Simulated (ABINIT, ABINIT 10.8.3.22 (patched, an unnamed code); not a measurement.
## Quasiparticle gap of NaH (Fm-3m) in ABINIT

Wanted: ground state, empty states, screening and self-energy for NaH (Fm-3m).

Calculated with ABINIT 10.8.3.22 (patched build); PBE and many-body steps on it, plane waves.

## (1) The starting structure

It takes space group Fm-3m (No. 225, cubic). Conventional cell: a = 4.773 Å, b = 4.773 Å, c = 4.773 Å, α = 90.00°, β = 90.00°, γ = 90.00°. Na has 6 H at 2.39 Å nearest. Nearest to H lie 6 Na at 2.39 Å. Farther neighbours are not listed.

The cell and positions are those that the Materials Project relaxed with its own functionals (PBE, PBE+U or r2SCAN), kept fixed.

## (2) Ground state

This step: ABINIT 10.8.3.22 (patched build); DFT, PBE, plane waves, norm-conserving pseudopotentials.

The ground-state density comes first.

The input, run.abi:

```
acell 3*1.0 Angstrom
rprim 
  -0.000000000000 2.386421665200 2.386421665200
  2.386421665200 -0.000000000000 2.386421665200
  2.386421665200 2.386421665200 -0.000000000000
ntypat 2
znucl 11 1
natom 2
typat 1 2
xred 
  0.000000000000 0.000000000000 0.000000000000
  0.500000000000 0.500000000000 0.500000000000
pp_dirpath "pseudos"
pseudos "Na.upf, H.upf"
ecut 38
ngkpt 8 8 8
nshiftk 1
shiftk 0 0 0
kptopt 1
chksymbreak 0
nband 10
occopt 1
tolvrs 1e-10
nstep 60
prtwf 0
optforces 0
optstress 0
indata_prefix "in"
outdata_prefix "out"
tmpdata_prefix "tmp"
```

Launch:

```sh
$ abinit run.abi > log
```

Numbers of over 12 decimals in the logs are rounded to 6 here.

Log:

```text
.Version 10.8.3.22 of ABINIT. v10.8.2 released Aug 2026.

 Symmetries : space group Fm -3 m (#225); Bravais cF (face-center cubic)
================================================================================
 Values of the parameters that define the memory need of the present run
     intxc =       0    ionmov =       0      iscf =       7    lmnmax =       4
     lnmax =       4     mgfft =      36  mpssoang =       2    mqgrid =    3001
     natom =       2  nloc_mem =       1    nspden =       1   nspinor =       1
    nsppol =       1      nsym =      48    n1xccc =       0    ntypat =       2
    occopt =       1   xclevel =       2
-    mband =          10        mffmem =           1         mkmem =          29
       mpw =        2068          nfft =       46656          nkpt =          29
================================================================================
  Rough estimation (10% accuracy) of disk space for files :
================================================================================

--------------------------------------------------------------------------------
------------- Echo of variables that govern the present computation ------------
--------------------------------------------------------------------------------
 -outvars: echo values of preprocessed input variables --------
            acell      1.8897261259E+00  1.8897261259E+00  1.8897261259E+00 Bohr

      chksymbreak           0
             ecut      3.80000000E+01 Hartree
-          fftalg         112

              ixc     -101130
              kpt      0.00000000E+00  0.00000000E+00  0.00000000E+00
                       1.25000000E-01  0.00000000E+00  0.00000000E+00
                       2.50000000E-01  0.00000000E+00  0.00000000E+00
                       3.75000000E-01  0.00000000E+00  0.00000000E+00
                       5.00000000E-01  0.00000000E+00  0.00000000E+00
                       1.25000000E-01  1.25000000E-01  0.00000000E+00
                       2.50000000E-01  1.25000000E-01  0.00000000E+00
                       3.75000000E-01  1.25000000E-01  0.00000000E+00
                       5.00000000E-01  1.25000000E-01  0.00000000E+00
   [... 18 further rows ...]
                      -3.75000000E-01  5.00000000E-01  1.25000000E-01
                      -2.50000000E-01  5.00000000E-01  2.50000000E-01
         kptrlatt        8    0    0      0    8    0      0    0    8
          kptrlen      5.10212431E+01
P           mkmem          29
            natom           2
            nband          10
            ngfft          36      36      36
             nkpt          29
            nstep          60
             nsym          48
           ntypat           2
              occ      2.000000  2.000000  2.000000  2.000000  2.000000  0.000000
                       0.000000  0.000000  0.000000  0.000000
        optforces           0
        optstress           0
            prtwf           0
            rprim     -0.0000000000E+00  2.3864216652E+00  2.3864216652E+00
[...]
spgroup         225

           tolvrs      1.00000000E-10

             xred      0.0000000000E+00  0.0000000000E+00  0.0000000000E+00
[...]
znucl       11.00000    1.00000

================================================================================

 chkinp: Checking input parameters for consistency.

================================================================================
== DATASET  1 ==================================================================
-   mpi_nproc: 1, omp_nthreads: -1 (-1 if OMP is not activated)

--- !DatasetInfo
iteration_state: {dtset: 1, }
dimensions: {natom: 2, nkpt: 29, mband: 10, nsppol: 1, nspinor: 1, nspden: 1, mpw: 2068, }
cutoff_energies: {ecut:  38.0, pawecutdg:  -1.0, }
electrons: {nelect:   1.00000000E+01, charge:   0.00000000E+00, occopt:   1.00000000E+00, tsmear:   1.00000000E-02, }

 Real(R)+Recip(G) space primitive vectors, cartesian coordinates (Bohr,Bohr^-1):
 R(1)=  0.0000000  4.5096834  4.5096834  G(1)= -0.1108725  0.1108725  0.1108725
 R(2)=  4.5096834  0.0000000  4.5096834  G(2)=  0.1108725 -0.1108725  0.1108725
 R(3)=  4.5096834  4.5096834  0.0000000  G(3)=  0.1108725  0.1108725 -0.1108725
 Unit cell volume ucvol=  1.8342906E+02 bohr^3
 Angles (23,13,12)=  6.00000000E+01  6.00000000E+01  6.00000000E+01 degrees

 getcut: wavevector=  0.0000  0.0000  0.0000  ngfft=  36  36  36
         ecut(hartree)=     38.000   => boxcut(ratio)=   2.03416

--- Pseudopotential description ------------------------------------------------
- Na Generated using ONCVPSP code by D. R. Hamann
- 11.00000   9.00000  171031                  znucl, zion, pspdat
12 -101130 1 -1 1992                          pspcod,pspxc,lmax,lloc,mmax
     nproj     2     2
  pspatm : epsatm=    9.36084378
         --- l  ekb(1:nproj) -->
[...]
pspatm: atomic psp has been read  and splines computed

- H Generated using ONCVPSP code by D. R. Hamann
-  1.00000   1.00000  171031                  znucl, zion, pspdat
12 -101130 1 -1 1166                          pspcod,pspxc,lmax,lloc,mmax
     nproj     2     1
  pspatm : epsatm=    0.36186929
         --- l  ekb(1:nproj) -->
             0   -1.701123   -0.534484
             1   -0.503321
 pspatm: atomic psp has been read  and splines computed

   9.72271307E+01                                ecore*ucvol(ha*bohr**3)
--------------------------------------------------------------------------------

_setup2: Arith. and geom. avg. npw (full set) are    2052.658    2052.646

================================================================================

--- !BeginCycle
iteration_state: {dtset: 1, }
solver: {iscf: 7, nstep: 60, nline: 4, wfoptalg: 0, }
tolerances: {tolvrs: 1.00E-10, }

     iter   Etot(hartree)      deltaE(h)  residm     vres2
 ETOT  1  -46.291529577558    -4.629E+01 3.350E-02 7.365E+01
 ETOT  2  -46.311239076896    -1.971E-02 1.175E-03 1.482E+00
 ETOT  3  -46.311321910657    -8.283E-05 1.099E-04 2.517E-02
 ETOT  4  -46.311322770403    -8.597E-07 4.265E-05 5.223E-03
 ETOT  5  -46.311323866149    -1.096E-06 4.441E-06 9.458E-05
 ETOT  6  -46.311323869175    -3.027E-09 6.525E-06 1.708E-06
 ETOT  7  -46.311323869364    -1.893E-10 3.206E-07 1.550E-08
 ETOT  8  -46.311323869363     1.720E-12 8.950E-07 4.010E-10
 ETOT  9  -46.311323869365    -2.700E-12 4.204E-08 1.143E-12

 At SCF step    9       vres2   =  1.14E-12 < tolvrs=  1.00E-10 =>converged.

--- !ResultsGS
iteration_state: {dtset: 1, }
comment   : Summary of ground state results
lattice_vectors:
- [ -0.0000000,   4.5096834,   4.5096834, ]
- [  4.5096834,  -0.0000000,   4.5096834, ]
- [  4.5096834,   4.5096834,  -0.0000000, ]
lattice_lengths: [   6.37766,    6.37766,    6.37766, ]
lattice_angles: [ 60.000,  60.000,  60.000, ] # degrees, (23, 13, 12)
lattice_volume:   1.8342906E+02
convergence: {deltae: -2.700E-12, res2:  1.143E-12, residm:  4.204E-08, diffor:  0.000E+00, }
etotal    :  -4.63113239E+01
entropy   :   0.00000000E+00
fermie    :  -1.85221226E-02
cartesian_stress_tensor: null
pressure_GPa: null
xred      :
- [  0.0000E+00,   0.0000E+00,   0.0000E+00, Na]
- [  5.0000E-01,   5.0000E-01,   5.0000E-01,  H]
cartesian_forces: null
force_length_stats: {min: null, max: null, mean: null, }

 Integrated electronic density in atomic spheres:
 ------------------------------------------------
 Atom  Sphere_radius  Integrated_density
    1        2.00000          7.95583987
    2        2.00000          1.20983588
================================================================================

 ----iterations are completed or convergence reached----

 Mean square residual over all n,k,spin=   24.582E-11; max=  42.037E-09
 reduced coordinates (array xred) for    2 atoms
       0.000000000000      0.000000000000      0.000000000000
       0.500000000000      0.500000000000      0.500000000000
 rms dE/dt=  0.0000E+00; max dE/dt=  0.0000E+00; dE/dt below (all hartree)
    1       0.000000000000      0.000000000000      0.000000000000
    2       0.000000000000      0.000000000000      0.000000000000

 cartesian coordinates (angstrom) at end:
    1      0.000000     0.000000     0.000000
    2      2.386422     2.386422     2.386422
 length scales=  1.889726125908  1.889726125908  1.889726125908 bohr
              =  1.000000000000  1.000000000000  1.000000000000 angstroms
 prteigrs : about to open file out_EIG
 Fermi (or HOMO) energy (hartree) =  -0.01852   Average Vxc (hartree)=  -0.28806
 Eigenvalues (hartree) for nkpt=  29  k points:
 kpt#   1, nband= 10, wtk=  0.00195, kpt=  0.0000  0.0000  0.0000 (reduced coord)
  -1.86278   -0.82977   -0.82977   -0.82977   -0.15514    0.37653    0.56757    0.56757
   0.56757    0.59999
 prteigrs : prtvol=0 or 1, do not print more k-points.

--- !EnergyTerms
iteration_state     : {dtset: 1, }
comment             : Components of total free energy in Hartree
kinetic             :  2.84203933901283E+01
hartree             :  1.82320670895162E+01
xc                  : -7.24742259390475E+00
Ewald energy        : -2.19291383513425E+01
psp_core            :  5.30053031163804E-01
local_psp           : -4.93951463479213E+01
non_local_psp       : -1.49221300870052E+01
total_energy        : -4.63113238693654E+01
total_energy_eV     : -1.26019532137202E+03
band_energy         : -8.83408900431484E+00

== END DATASET(S) ==============================================================
================================================================================

 -outvars: echo values of variables after computation  --------
           etotal     -4.6311323869E+01
            nband          10
             nkpt          29
          spgroup         225
 [... the other variables as echoed above ...]

 Calculation completed.
```

Run time: 14 s. Hardware: 1 MPI rank of Arm Neoverse V1, shared host; peak memory 0.07 GiB.

This step gave:

```
total energy               : -1260.1953 eV
gap                        : 3.829 eV
k of the valence top       : -0.25, 0.5, 0.25
k of the conduction bottom : 0.5, 0, 0
least direct gap           : 4.708 eV
```

The gap is indirect, with the least direct gap 0.88 eV higher.

(Part 1 of 3 ends here.)

[Paths, hosts, dates, memory and timing lines, banners, echoed tables and standing remarks are left out of the program output.]

[Logs are printed without paths, hosts, clocks, repeated set-up lines and the standing remarks that a program may print on its own settings, such as how far it seeks lower states.]

[Runs of the session that timed out or met a known fault of the program may be left out.]

[Hosts, paths, dates, database ids (printed as entryN), source tags and the programs' standing remarks are cut or masked in the printed files.]

[G0W0 gaps are taken among the corrected bands and points alone; a level outside them can change the order at an edge.]

[Where the unnamed code stands beside ABINIT at settings called matched, ABINIT's density can come from a denser mesh and the files from another edition; pairs whose starting gaps differed by over 0.03 eV were left out, so agreement reads better than it is.]
